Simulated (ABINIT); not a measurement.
BaZrSe3 (P1), treated twice.

Symmetry: P1, No. 1, triclinic system. Conventional cell: a = 5.287 Å, b = 5.296 Å, c = 5.309 Å, α = 89.89°, β = 89.91°, γ = 89.96°. Ba has 12 Se at 3.63 to 3.88 Å nearest. Zr has 6 Se at 2.57 to 2.75 Å nearest. Nearest to Se lie 2 Zr at 2.61 to 2.70 Å and 4 Ba at 3.69 to 3.80 Å. Se has 2 Zr at 2.62 to 2.69 Å and 4 Ba at 3.63 to 3.88 Å nearest. Se has 2 Zr at 2.57 to 2.75 Å and 4 Ba at 3.71 to 3.77 Å nearest. Farther neighbours and most contacts between anions are not listed.

```
Ba Zr Se
1.0
     5.28738    0.00000    0.00000
     0.00358    5.29639    0.00000
     0.00795    0.01005    5.30946
Ba Zr Se
1 1 3
Cartesian
  5.2917 5.2984 5.3024
  2.5254 2.6004 2.5312
  2.5895 5.2935 2.6690
  5.2079 2.7150 2.7532
  2.6143 2.6651 5.2743
```

The cell and positions are those that the Materials Project relaxed with its own functionals (PBE, PBE+U or r2SCAN), kept fixed. Spin-orbit coupling is left out unless a run names it.

The first (ABINIT, G0W0 on PBEsol, norm-conserving files, 2×2×2 mesh, 184 bands, screening to 106.1 eV, Godby-Needs plasmon pole) moved the gap on the mesh from 0.16 eV to 0.77 eV.

What gap does the second give (ABINIT, evGW0 on PBEsol, norm-conserving files, 2×2×2 mesh, 184 bands, screening to 106.1 eV, Godby-Needs plasmon pole, carried to self-consistency)?

0.88 eV, that is +0.11 eV from the first. Updating the levels in G widens the gap a little.

The 2×2×2 mesh is coarse for this cell, which bears on the long-range parts of exchange and screening.

The many-body steps are scalar-relativistic: spin-orbit coupling is not in them.

Wall times in the study that this comes from, which may hold more runs than are used here (ABINIT, PBEsol, BaZrSe3, 5 atoms, cutoff 48 Ha), all on 8 MPI ranks of Arm Neoverse N1, shared host:

| run | k-mesh | bands | screening cutoff | frequencies | runs | wall time |
| --- | --- | --- | --- | --- | --- | --- |
| SCF | 4×4×4 | – | – | – | 1 | 6.2 min |
| states at fixed density | 2×2×2 | 202 | – | – | 1 | 4.5 min |
| screening | 2×2×2 | 184 | 3.9 Ha | plasmon pole | 1 | 4.6 min |
| G0W0 self-energy | 2×2×2 | 184 | 3.9 Ha | plasmon pole | 1 | 30 s |
| evGW0 self-energy, one cycle | 2×2×2 | 184 | 3.9 Ha | plasmon pole | 3 | 4.7 to 4.9 min each |

Each time is that of one step. Some steps read the files of earlier runs, which need not all be listed here.

[Paths, hosts, dates, memory and timing lines, banners, echoed tables and standing remarks are left out of the program output.]

[Logs are printed without paths, hosts, clocks, repeated set-up lines and the standing remarks that a program may print on its own settings, such as how far it seeks lower states.]

[Runs of the session that timed out or met a known fault of the program may be left out.]

[Hosts, paths, dates, database ids (printed as entryN), source tags and the programs' standing remarks are cut or masked in the printed files.]

[G0W0 gaps are taken among the corrected bands and points alone; a level outside them can change the order at an edge.]

[Where the unnamed code stands beside ABINIT at settings called matched, ABINIT's density can come from a denser mesh and the files from another edition; pairs whose starting gaps differed by over 0.03 eV were left out, so agreement reads better than it is.]
